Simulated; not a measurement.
# Bands by layer and vacuum level of monolayer CoS

How far below the vacuum do the levels of monolayer CoS lie, and where along the normal do they sit?

Calculated with an electronic-structure code; DFT, PBEsol, plane-wave PAW, default files, scalar-relativistic, in the first sound run; inputs show where later runs differ.

## 1. Set-up

Symmetry: P4/nmm, No. 129, tetragonal system. The conventional cell has a = 3.623 Å, b = 3.623 Å, c = 5.013 Å, α = 90.00°, β = 90.00°, γ = 90.00°. Co has 4 S at 2.16 Å nearest. S has 4 Co at 2.16 Å nearest. Farther neighbours and most contacts between anions are not listed.

## 2. The crystal that the slab is cut from

The crystal itself, as given and without relaxation, is the reference for what the surface changes.

input.yaml reads:

```yaml
crystal:
  lattice:
    - [3.62337525, 0.0, 0.0]
    - [0.0, 3.62337525, 0.0]
    - [0.0, 0.0, 5.01288594]
  atoms:
    - { symbol: Co, position: [0.5, 0.5, 0.0], spin: 2.0 }
    - { symbol: Co, position: [0.0, 0.0, 0.0], spin: 2.0 }
    - { symbol: S, position: [0.0, 0.5, 0.2349051] }
    - { symbol: S, position: [0.5, 0.0, 0.7650949] }
magnetization:
  spin_polarized: true
kpoints:
  mp_grid: { grid: [6, 6, 6] }
scf:
  occupations: { method: fermi_dirac, width: 0.05 }
  n_extra_bands: 4
hamiltonian:
  xc: pbesol
  pseudopotentials: { kind: paw }
output:
  forces: true
  stress: true
```

The run is started by

```
dft run input.yaml --threads 2 --pin off --max-ram 6144MiB --backend cpu --events-out ev --progress --plain --runs-dir out
```

Numbers of over 12 decimals in the logs are rounded to 6 here.

Log:

```text
Warning: the band count 27 (scf.n_extra_bands) hosts the net moment |M| = 4.0000 μB (N_el = 46) but caps the reachable moment at 2·n_bands − N_el = 8.0000 μB, below the 30 bands that the automatic rule leaves for it — a moment growing past the seed, or the majority channel's smearing tail, pins there with fewer empty majority states than that count leaves; raise or omit scf.n_extra_bands unless the cap is intended
scf.n_extra_bands = 4 over 23 filled bands (N_el = 46.0): the run solves 27 bands
Engine: dft, aarch64-unknown-linux-gnu
Pseudopotentials: kind: paw
Pseudopotential: Co, paw, valence charge 17, recommended cutoff 420 eV (normal), Co.paw
Pseudopotential: S, paw, valence charge 6, recommended cutoff 420 eV (normal), S.paw
Functional definition: PBEsol
  exchange = pbesol_x
  correlation = pbesol_c
Crystal: 4 atoms, lattice volume = 65.813 Å³
Basis set: ecut = 420 eV, 1273 PW (Γ), exchange–correlation on 50×50×72 points (8 copies of the dense FFT grid, shifted against one another)
Bands: 27, of which v1, the nominal top of the filled ones, is band 23 counted from 1 (22 counted from 0)
Symmetry: 16 space group operations
Space group: P4/nmm (ITA 129), of the structure as read, at distance tolerance 4.0e-5 Å
Magnetic group: BNS 129.411 (UNI 1071), of the structure as read, at distance tolerance 4.0e-5 Å
k-points: 40 of 216
Non-local potential: Co, projectors of the file, l = 0: 3, l = 1: 2, l = 2: 3, l = 3: 1
Non-local potential: S, projectors of the file, l = 0: 2, l = 1: 2, l = 2: 2
PAW form: soft (Blöchl's): semilocal exchange-correlation on the pseudo side does not see the compensation charge
PAW frozen core: Co, regenerated for the run's functional, and the local potential with it (the file was generated under x = pbe(κ = 0.804, μ = 0.219515), c = pbe(β = 0.066725))
PAW frozen core: S, regenerated for the run's functional, and the local potential with it (the file was generated under x = pbe(κ = 0.804, μ = 0.219515), c = pbe(β = 0.066725))
PAW one-centre angular grid: Co, 590 points (default); XC on 64 Gauss nodes
PAW one-centre angular grid: S, 110 points (default); XC on 64 Gauss nodes
Initial density: superposition of atomic densities (chi_scale 0.1, normalization cell)
Starting moments: Σ|m| = 4 μB on 2 of 4 sites
Initial wavefunctions: pseudopotential atomic-orbital guess
Functional: x = pbesol(κ = 0.804, μ = 0.123457), c = pbesol(β = 0.046)
iter 1 solved again at ethr=2.97e-3 eV; its pass at ethr=3.10e-3 eV (dr2=1.37e0 eV) is discarded
SCF iter   1: F=—  HF=-11954.335734 eV  |F-HF|=—  |Δ(HF+E_count)|=         —  Δρ=1.12e-1 (↑1.12e-1 ↓9.26e-2)  dr2=1.39e0  dr2_m=6.04e0  M=1.188 μB ∫|m|=1.387 μB  β_m=0.30  ethr=2.97e-3  ⟨swp⟩=1.0  Hψ=12027  notcnv=0
Mixer restart at iter 1: flushing history
preconditioner: auto → Kerker (q_TF=auto, 2.570 Å⁻¹)  [metal: Δε(μ)=0.059 eV  Ē_g=6.932 eV  σ=0.050 eV  W_gap=0.28  n_scr=20 (ndim 8)  ℏωp=25.1 eV  f_vac=0.015  D(μ)=2.85/eV (n_scr^D=28)]
spin=Collinear: Kerker preconditioning applied to the charge; magnetization (m = ρ↑ − ρ↓) channel mixes plain (no charge-response kernel on spin).
SCF iter   2: F=—  HF=-11955.045551 eV  |F-HF|=—  |Δ(HF+E_count)|=   7.10e-1  Δρ=8.06e-2 (↑6.80e-2 ↓8.06e-2)  dr2=1.36e0  dr2_m=3.20e0  M=1.154 μB ∫|m|=1.314 μB  β_m=0.65  ethr=2.97e-3  ⟨swp⟩=1.5  Hψ=2312  notcnv=0
SCF iter   3: F=—  HF=-11958.294735 eV  |F-HF|=—  |Δ(HF+E_count)|=    3.25e0  Δρ=4.03e-2 (↑4.03e-2 ↓1.81e-2)  dr2=1.00e0  dr2_m=9.93e-2  M=1.054 μB ∫|m|=1.125 μB  β_m=0.58  ethr=2.95e-3  ⟨swp⟩=3.8  Hψ=5150  notcnv=0
SCF iter   4: F=—  HF=-11957.806137 eV  |F-HF|=—  |Δ(HF+E_count)|=   4.89e-1  Δρ=1.33e-2 (↑8.24e-3 ↓1.33e-2)  dr2=6.55e-1  dr2_m=5.55e-3  M=1.018 μB ∫|m|=1.064 μB  β_m=0.62  ethr=2.18e-3  ⟨swp⟩=2.4  Hψ=4580  notcnv=0
SCF iter   5: F=—  HF=-11957.672701 eV  |F-HF|=—  |Δ(HF+E_count)|=   1.33e-1  Δρ=8.79e-3 (↑6.22e-3 ↓8.79e-3)  dr2=1.07e-1  dr2_m=1.68e-3  M=1.040 μB ∫|m|=1.077 μB  β_m=0.81  ethr=1.42e-3  ⟨swp⟩=2.5  Hψ=3235  notcnv=0
SCF iter   6: F=—  HF=-11957.695993 eV  |F-HF|=—  |Δ(HF+E_count)|=   2.33e-2  Δρ=3.24e-3 (↑3.24e-3 ↓3.03e-3)  dr2=2.67e-2  dr2_m=1.76e-4  M=1.045 μB ∫|m|=1.086 μB  β_m=0.87  ethr=2.32e-4  ⟨swp⟩=2.4  Hψ=3514  notcnv=0
SCF iter   7: F=—  HF=-11957.696405 eV  |F-HF|=—  |Δ(HF+E_count)|=   4.12e-4  Δρ=1.60e-3 (↑1.21e-3 ↓1.60e-3)  dr2=7.79e-3  dr2_m=5.76e-5  M=1.047 μB ∫|m|=1.088 μB  β_m=0.93  ethr=5.80e-5  ⟨swp⟩=2.1  Hψ=3524  notcnv=0
SCF iter   8: F=—  HF=-11957.695981 eV  |F-HF|=—  |Δ(HF+E_count)|=   4.24e-4  Δρ=2.38e-4 (↑1.99e-4 ↓2.38e-4)  dr2=2.59e-4  dr2_m=8.07e-7  M=1.047 μB ∫|m|=1.088 μB  β_m=0.96  ethr=1.69e-5  ⟨swp⟩=2.2  Hψ=2871  notcnv=0
SCF iter   9: F=—  HF=-11957.696026 eV  |F-HF|=—  |Δ(HF+E_count)|=   4.51e-5  Δρ=3.43e-5 (↑3.41e-5 ↓3.43e-5)  dr2=5.93e-6  dr2_m=2.30e-8  M=1.047 μB ∫|m|=1.088 μB  β_m=0.98  ethr=5.62e-7  ⟨swp⟩=2.0  Hψ=3179  notcnv=0
SCF iter  10: F=—  HF=-11957.696030 eV  |F-HF|=—  |Δ(HF+E_count)|=   4.00e-6  Δρ=1.05e-5 (↑1.05e-5 ↓9.88e-6)  dr2=3.36e-7  dr2_m=2.72e-9  M=1.047 μB ∫|m|=1.088 μB  β_m=0.99  ethr=1.29e-8  ⟨swp⟩=2.0  Hψ=3331  notcnv=0
SCF iter  11: F=-11957.696030 eV  HF=-11957.696030 eV  |F-HF|=3.66e-8  |Δ(HF+E_count)|=   2.28e-7  Δρ=3.45e-6 (↑3.25e-6 ↓3.45e-6)  dr2=3.94e-8  dr2_m=1.16e-10  M=1.047 μB ∫|m|=1.088 μB  ethr=2.17e-10  ⟨swp⟩=3.0  Hψ=8508  notcnv=0
SCF 1 converged in 11 iterations: F = -11957.696030 eV  dr2 = 3.94e-8
  greatest PAW one-centre occupation: 1.001 electrons in one spin orbital (limit 2), on the Co atom at site 1 (counted from 0), in its partial waves of l = 1
SCF converged after 11 iterations
Magnetization: 1.0473 μB (23.5236 up, 22.4764 down)
Absolute magnetization: 1.0879 μB (∫|ρ↑−ρ↓|, with the PAW one-centre terms)
Spin contamination: 0.0090 ħ² per cell (⟨S²⟩ above its minimum at these occupations)
Per-site moments (μB) at R_I (Å): [(0.481806, 0.891310), (0.481806, 0.891310), (0.023018, 0.891310), (0.023018, 0.891310)]
Free energy (F): -11957.696030 eV
Harris-Foulkes:  -11957.696030 eV  (|F-HF|=3.66e-8)
Internal energy: -11957.678204 eV  (E = F + TS)
E sigma→0 (E₀):  -11957.687117 eV
Entropy (-TS):   -0.017826 eV (-4.457 meV/atom)
Fermi energy:    9.859513 eV
--- Per-component energies (eV) ---
  E_band       = -773.955643
  E_kinetic    = 1126.782734
  E_local      = -9814.426583  (includes V_loc(G=0)·N_el)
  E_nonlocal   = 976.256341
  E_hartree    = 4257.309886
  E_xc         = -508.137823
  E_vxc        = -584.407981  (∫ρ·V_xc dr)
  E_paw        = -4138.310556  (= ΣΔE_a)
  E_vpaw       = -992.789282  (= ΣTr[D̂ρ^β])
  E_aug_tail   = 0.000154  (compensation charges beyond the density's cutoff)
  E_ewald      = -3857.653094
  E_core_change = 0.500737  (= ΣΔE_core)
  E_smearing   = -0.017826  (= −TS)
  E_closure    = -0.000000  (closes the sum)
  Σ components = -11957.696030   (vs F -11957.696030, Δ=0.00e0)
--- Forces (eV/Å), atoms counted from 1 ---
  atom   1  Co     0.00000000     0.00000000     0.00000000
  atom   2  Co     0.00000000     0.00000000    -0.00000000
  atom   3  S      0.00000000     0.00000000    -0.01397235
  atom   4  S      0.00000000     0.00000000     0.01397235
  max |Σ_I F_I| component: 0.00e0 eV/Å
--- Stress (GPa, compression-positive) ---
       -2.855909       0.000000       0.000000
        0.000000      -2.855909       0.000000
        0.000000       0.000000      -0.711872
  P = ⅓ Tr σ = -2.1412 GPa (-21.412 kbar)
```

Run time: 6.5 s. Hardware: 2 threads of Arm Neoverse V1, shared host; peak memory 0.42 GiB; 13 s of CPU time.

In the SCF lines HF is the Harris–Foulkes energy and dr2 the Hartree energy of the density residual, in eV; the loop may stop once dr2 is under the threshold and the program's other checks hold. Hψ counts applications of the Hamiltonian.

Numbers from this step:

| Quantity | Value |
| --- | --- |
| free energy | -11957.6960 eV |
| energy at zero smearing | -11957.6871 eV |
| smearing term TS | 0.01783 eV |
| Fermi energy | 9.860 eV |
| magnetization | 1.047 μB |
| absolute magnetization | 1.088 μB |
| site moments | 0.4818, 0.4818, 0.02302, 0.02302 μB |
| symmetry operations | 16 |
| pressure | -2.141 GPa |

This run is spin-polarised, with a net moment of 1.05 μB a cell.

## 3. Relaxing the atoms

System of this step: CoS. The cell holds 4 atoms: 2 S and 2 Co. Its edges and angles: a = 3.623 Å, b = 3.623 Å, c = 17.355 Å, α = 90.0°, β = 90.0°, γ = 90.0°. It derives from CoS. How the cell was made: sheets cut from a layered crystal; 1 sheet. Regions: L1, 1 atom (1 S); L2, 2 atoms (2 Co); L3, 1 atom (1 S). Vacuum lies along c.

The cut or typed positions aren't at rest, and spectra shift with geometry, so the relaxation comes first. A dispersion term is on.

input.yaml reads:

```yaml
crystal:
  lattice:
    - [3.62337525, 0.0, 0.0]
    - [0.0, 3.62337525, 0.0]
    - [0.0, 0.0, 17.355104946]
  atoms:
    - { symbol: S, position: [0.0, 0.5, 0.567850496] }
    - { symbol: Co, position: [0.5, 0.5, 0.5], spin: 2.0 }
    - { symbol: Co, position: [0.0, 0.0, 0.5], spin: 2.0 }
    - { symbol: S, position: [0.5, 0.0, 0.432149504] }
magnetization:
  spin_polarized: true
kpoints:
  mp_grid: { grid: [8, 8, 1] }
scf:
  occupations: { method: fermi_dirac, width: 0.05 }
  n_extra_bands: 8
hamiltonian:
  xc: pbesol
  pseudopotentials: { kind: paw }
  dispersion: d3bj
output:
  forces: true
  write_potential: true
  volumetric_format: []
relax:
  f_tol: 0.03
  max_steps: 45
```

Log:

```text
[...]
Crystal: 4 atoms, lattice volume = 227.853 Å³
Basis set: ecut = 420 eV, 4419 PW (Γ), exchange–correlation on 50×50×240 points (8 copies of the dense FFT grid, shifted against one another)
Bands: 31, of which v1, the nominal top of the filled ones, is band 23 counted from 1 (22 counted from 0)
Symmetry: 16 space group operations
[...]
k-points: 15 of 64
[...]
Starting moments: Σ|m| = 4 μB on 2 of 4 sites
[...]
SCF iter   1: F=—  HF=-11954.495144 eV  |F-HF|=—  |Δ(HF+E_count)|=         —  Δρ=1.83e-2 (↑1.83e-2 ↓1.36e-2)  dr2=1.72e0  dr2_m=1.13e-1  M=3.424 μB ∫|m|=3.473 μB  β_m=0.30  ethr=3.10e-3  ⟨swp⟩=10.4  Hψ=5507  notcnv=0  defer=6
[...]
spin=Collinear: LDOS preconditioning applied to the charge; magnetization (m = ρ↑ − ρ↓) channel mixes plain (no charge-response kernel on spin).
SCF iter   2: F=—  HF=-11955.650421 eV  |F-HF|=—  |Δ(HF+E_count)|=    1.16e0  Δρ=1.93e-2 (↑1.93e-2 ↓9.78e-3)  dr2=7.54e-1  dr2_m=2.56e-1  M=3.097 μB ∫|m|=3.178 μB  β_m=0.48  ethr=3.10e-3  ⟨swp⟩=2.9  Hψ=1536  notcnv=0  defer=56
[...]
SCF iter  15: F=-11958.217881 eV  HF=-11958.217881 eV  |F-HF|=5.97e-8  |Δ(HF+E_count)|=   5.24e-6  Δρ=6.53e-6 (↑6.53e-6 ↓4.62e-6)  dr2=2.00e-7  dr2_m=2.78e-9  M=0.802 μB ∫|m|=0.866 μB  ethr=6.90e-10  ⟨swp⟩=8.0  Hψ=6915  notcnv=0
SCF 1 converged in 15 iterations: F = -11958.217881 eV  dr2 = 2.00e-7
[...]
relax step   1: F+E_penalty+E_count = -11958.21788060 eV  Δ(F+E_penalty+E_count) = +0.000e0 eV  max|allowed force component| = 3.483e-2 eV/Å  Δτ_max = 0.0000 Å  (15 SCF iters, dr2 threshold 2.25e-5 eV, accepted)
[...]
Starting moments: Σ|m| = 4 μB on 2 of 4 sites; this step starts from the density that it was given
[...]
SCF iter   5: F=-11958.217944 eV  HF=-11958.217944 eV  |F-HF|=3.32e-8  |Δ(HF+E_count)|=   1.24e-6  Δρ=1.32e-6 (↑1.32e-6 ↓4.87e-7)  dr2=4.04e-9  dr2_m=6.63e-10  M=0.804 μB ∫|m|=0.868 μB  ethr=1.66e-10  ⟨swp⟩=7.5  Hψ=5923  notcnv=0
SCF 2 converged in 5 iterations: F = -11958.217944 eV  dr2 = 4.04e-9
relax step   2: F+E_penalty+E_count = -11958.21794375 eV  Δ(F+E_penalty+E_count) = -6.314e-5 eV  max|allowed force component| = 1.463e-2 eV/Å  Δτ_max = 0.0013 Å  (5 SCF iters, accepted)
NSCF: frozen V_eff on 15 k-points
the band table was solved once a step of the walk had ended and its energy, with any forces and stress, was formed, with the checks that follow a solve (6489 applications of the Hamiltonian). They found nothing against the state; the energy, forces and stress were not computed again (output.eigenvalues in the input reference)
WARN: The output density's exchange-correlation potential varies sharply where the density is thin. Do not read a vacuum level from v_tot or v_xc, or from such a field of the output density. On a cell that repeats whose density bears no net charge and no dipole along the vacuum's axis use v_es (v_loc + v_h of the components); under efield.dipole_correction with no amplitude use v_es + v_field, which holds any externa [...]
SCF converged after 5 iterations
Magnetization: 0.8044 μB (23.4022 up, 22.5978 down)
Absolute magnetization: 0.8684 μB (∫|ρ↑−ρ↓|, with the PAW one-centre terms)
[...]
Per-site moments (μB) at R_I (Å): [(0.010768, 0.891024), (0.391524, 0.891024), (0.391524, 0.891024), (0.010768, 0.891024)]
Free energy (F): -11958.217944 eV
[...]
Internal energy: -11958.192443 eV  (E = F + TS)
E sigma→0 (E₀):  -11958.205193 eV
Entropy (-TS):   -0.025501 eV (-6.375 meV/atom)
Fermi energy:    -0.412869 eV
[...]
--- Forces (eV/Å), atoms counted from 1 ---
  atom   1  S      0.00000000     0.00000000    -0.01462585
  atom   2  Co     0.00000000     0.00000000     0.00000000
  atom   3  Co     0.00000000     0.00000000    -0.00000000
  atom   4  S      0.00000000     0.00000000     0.01462585
  max |Σ_I F_I| component: 1.67e-16 eV/Å
--- Band table (eV; the first three rows and the last of 30) ---
  k-point 0 ↑: bands = [... 19 lower, -1.5437, -1.2654, -1.2654, -1.1447, 0.2772, 1.1449, 1.1449, 2.8391, ... 4 higher]
  k-point 1 ↑: bands = [... 19 lower, -1.6037, -1.5972, -1.5739, -0.8310, 0.3149, 0.8018, 1.1042, 3.2265, ... 4 higher]
  k-point 2 ↑: bands = [... 19 lower, -2.0448, -1.9666, -1.7911, -0.4411, 0.3007, 0.3432, 0.9726, 3.9948, ... 4 higher]
  k-point 14 ↓: bands = [... 19 lower, -2.8547, -1.6915, -1.6915, -1.6753, -1.6753, -0.1568, -0.1568, 5.0129, ... 4 higher]
--- Relaxed structure (2 steps of the walk, 2 accepted, 0 SCFs on fresh bases) ---
  F+E_penalty+E_count = -11958.21794375 eV   max|allowed force component| = 1.463e-2 eV/Å
  atoms:
    - { symbol: S, position: [0.0, 0.5, 0.567777] }
    - { symbol: Co, position: [0.5, 0.5, 0.5] }
    - { symbol: Co, position: [0.0, 0.0, 0.5] }
    - { symbol: S, position: [0.5, 0.0, 0.432223] }
```

Elapsed: 21 s, on 2 threads; peak memory 0.57 GiB.

No atom moved by 0.005 Å in the relaxation.

Numbers from this step:

```
free energy               : -11958.2179 eV
energy at zero smearing   : -11958.2052 eV
smearing term TS          : 0.02550 eV
Fermi energy              : -0.4129 eV
magnetization             : 0.8044 μB
absolute magnetization    : 0.8684 μB
site moments              : 0.01077, 0.3915, 0.3915, 0.01077 μB
work function, upper face : 4.621 eV
work function, lower face : 4.621 eV
```

## 4. Bands by layer

The main run: bands along the zone's path, the projected DOS and the planar potential.

input.yaml reads:

```yaml
crystal:
  lattice:
    - [3.62337525, 0.0, 0.0]
    - [0.0, 3.62337525, 0.0]
    - [0.0, 0.0, 17.355104946]
  atoms:
    - { symbol: S, position: [0.0, 0.5, 0.5677771775] }
    - { symbol: Co, position: [0.5, 0.5, 0.5], spin: 2.0 }
    - { symbol: Co, position: [0.0, 0.0, 0.5], spin: 2.0 }
    - { symbol: S, position: [0.5, 0.0, 0.4322228225] }
magnetization:
  spin_polarized: true
kpoints:
  mp_grid: { grid: [10, 10, 1] }
scf:
  occupations: { method: fermi_dirac, width: 0.05 }
  n_extra_bands: 8
hamiltonian:
  xc: pbesol
  pseudopotentials: { kind: paw }
output:
  forces: true
  write_potential: true
  volumetric_format: []
  efg: { contact_densities: true }
  dos:
    projected: true
    de: 0.05
    e_range: [-30, 12]
    method: { smearing: { sigma: 0.15, scheme: gaussian } }
  eigenstates:
    kpoints:
      - [0.5, 0.5, 0.0]
      - [0.475, 0.475, 0.0]
      - [0.45, 0.45, 0.0]
      - [0.425, 0.425, 0.0]
      - [0.4, 0.4, 0.0]
      - [0.375, 0.375, 0.0]
      # [... 40 more points ...]
      - [0.5, 0.42857143, 0.0]
      - [0.5, 0.46428571, 0.0]
    e_range: [-8.0, 4.0]
    unfold:
      supercell_matrix: [[1, 0, 0], [0, 1, 0], [0, 0, 1]]
      layers:
        axis: 3
        edges: [0.201743, 0.403413, 0.465428, 0.534572, 0.596586, 0.798256]
```

Log:

```text
[...]
Crystal: 4 atoms, lattice volume = 227.853 Å³
Basis set: ecut = 420 eV, 4419 PW (Γ), exchange–correlation on 50×50×240 points (8 copies of the dense FFT grid, shifted against one another)
Bands: 31, of which v1, the nominal top of the filled ones, is band 23 counted from 1 (22 counted from 0)
Symmetry: 16 space group operations
[...]
k-points: 21 of 100
[...]
Starting moments: Σ|m| = 4 μB on 2 of 4 sites
[...]
SCF iter   1: F=—  HF=-11954.832725 eV  |F-HF|=—  |Δ(HF+E_count)|=         —  Δρ=6.32e-2 (↑6.32e-2 ↓4.60e-2)  dr2=1.67e0  dr2_m=5.97e0  M=1.260 μB ∫|m|=1.390 μB  β_m=0.30  ethr=3.10e-3  ⟨swp⟩=10.5  Hψ=7771  notcnv=0  defer=8
[...]
SCF iter  10: F=-11957.606837 eV  HF=-11957.606837 eV  |F-HF|=4.95e-9  |Δ(HF+E_count)|=   1.70e-7  Δρ=2.88e-7 (↑2.63e-7 ↓2.88e-7)  dr2=2.83e-10  dr2_m=1.59e-11  M=1.041 μB ∫|m|=1.079 μB  ethr=4.71e-11  ⟨swp⟩=16.5  Hψ=10407  notcnv=0
SCF 1 converged in 10 iterations: F = -11957.606837 eV  dr2 = 2.83e-10
[...]
SCF converged after 10 iterations
Magnetization: 1.0408 μB (23.5204 up, 22.4796 down)
Absolute magnetization: 1.0788 μB (∫|ρ↑−ρ↓|, with the PAW one-centre terms)
[...]
Per-site moments (μB) at R_I (Å): [(0.023467, 0.891024), (0.478280, 0.891024), (0.478280, 0.891024), (0.023467, 0.891024)]
Free energy (F): -11957.606837 eV
[...]
Internal energy: -11957.587902 eV  (E = F + TS)
E sigma→0 (E₀):  -11957.597369 eV
Entropy (-TS):   -0.018935 eV (-4.734 meV/atom)
Fermi energy:    -0.407019 eV
[...]
--- Forces (eV/Å), atoms counted from 1 ---
  atom   1  S      0.00000000     0.00000000    -0.02518008
  atom   2  Co     0.00000000     0.00000000     0.00000000
  atom   3  Co     0.00000000     0.00000000     0.00000000
  atom   4  S      0.00000000     0.00000000     0.02518008
  max |Σ_I F_I| component: 0.00e0 eV/Å
--- PAW observables at the nuclei: V_zz in 10²¹ V/m², potentials from the cell's mean, atoms counted from 1 ---
  atom   1  S  V_zz =    -2.807075   η = 0.0000   by run symmetry: allowed
            electrostatic potential = -1623.008312 V   contact ρ = 19702.051557 e/Å³   contact ρ_s (e/Å³): all electrons +0.068866, valence +0.082169
  atom   2  Co V_zz =    -1.228351   η = 0.0000   by run symmetry: allowed
[...]
atom   3  Co V_zz =    -1.228351   η = 0.0000   by run symmetry: allowed
[...]
atom   4  S  V_zz =    -2.807075   η = 0.0000   by run symmetry: allowed
[...]
--- Band table (eV; the first three rows and the last of 42) ---
  k-point 0 ↑: bands = [... 19 lower, -1.5676, -1.2977, -1.2977, -1.1885, 0.2536, 1.1183, 1.1183, 2.8331, ... 4 higher]
  k-point 1 ↑: bands = [... 19 lower, -1.6059, -1.5545, -1.5128, -0.9423, 0.2811, 0.8770, 1.0924, 3.0975, ... 4 higher]
  k-point 2 ↑: bands = [... 19 lower, -1.8937, -1.8636, -1.7263, -0.6367, 0.2931, 0.4754, 1.0105, 3.6550, ... 4 higher]
  k-point 20 ↓: bands = [... 19 lower, -2.8118, -1.6410, -1.6410, -1.6284, -1.6284, -0.1041, -0.1041, 5.0340, ... 4 higher]
```

The job ended after 29 s (2 threads; peak memory 0.65 GiB).

This step gave:

```
free energy                                    : -11957.6068 eV
energy at zero smearing                        : -11957.5974 eV
smearing term TS                               : 0.01893 eV
Fermi energy                                   : -0.4070 eV
magnetization                                  : 1.041 μB
absolute magnetization                         : 1.079 μB
site moments                                   : 0.02347, 0.4783, 0.4783, 0.02347 μB
zero of energy                                 : Fermi level
share of occupied states in no projected shell : 0.0194 of the occupied states in the window
DOS at the Fermi level                         : 2.437 states/eV/cell
work function, upper face                      : 4.615 eV
work function, lower face                      : 4.615 eV
```

[end of part 1 of 4]

[Logs are printed without paths, hosts, clocks, repeated set-up lines and the standing remarks that a program may print on its own settings, such as how far it seeks lower states.]

[Hosts, paths, dates, database ids (printed as entryN), source tags and the programs' standing remarks are cut or masked in the printed files.]

[Maps of the electrostatic potential energy from the program leave out the sawtooth potential of an applied field or a dipole correction, so their vacuum need not be flat; work functions include it.]
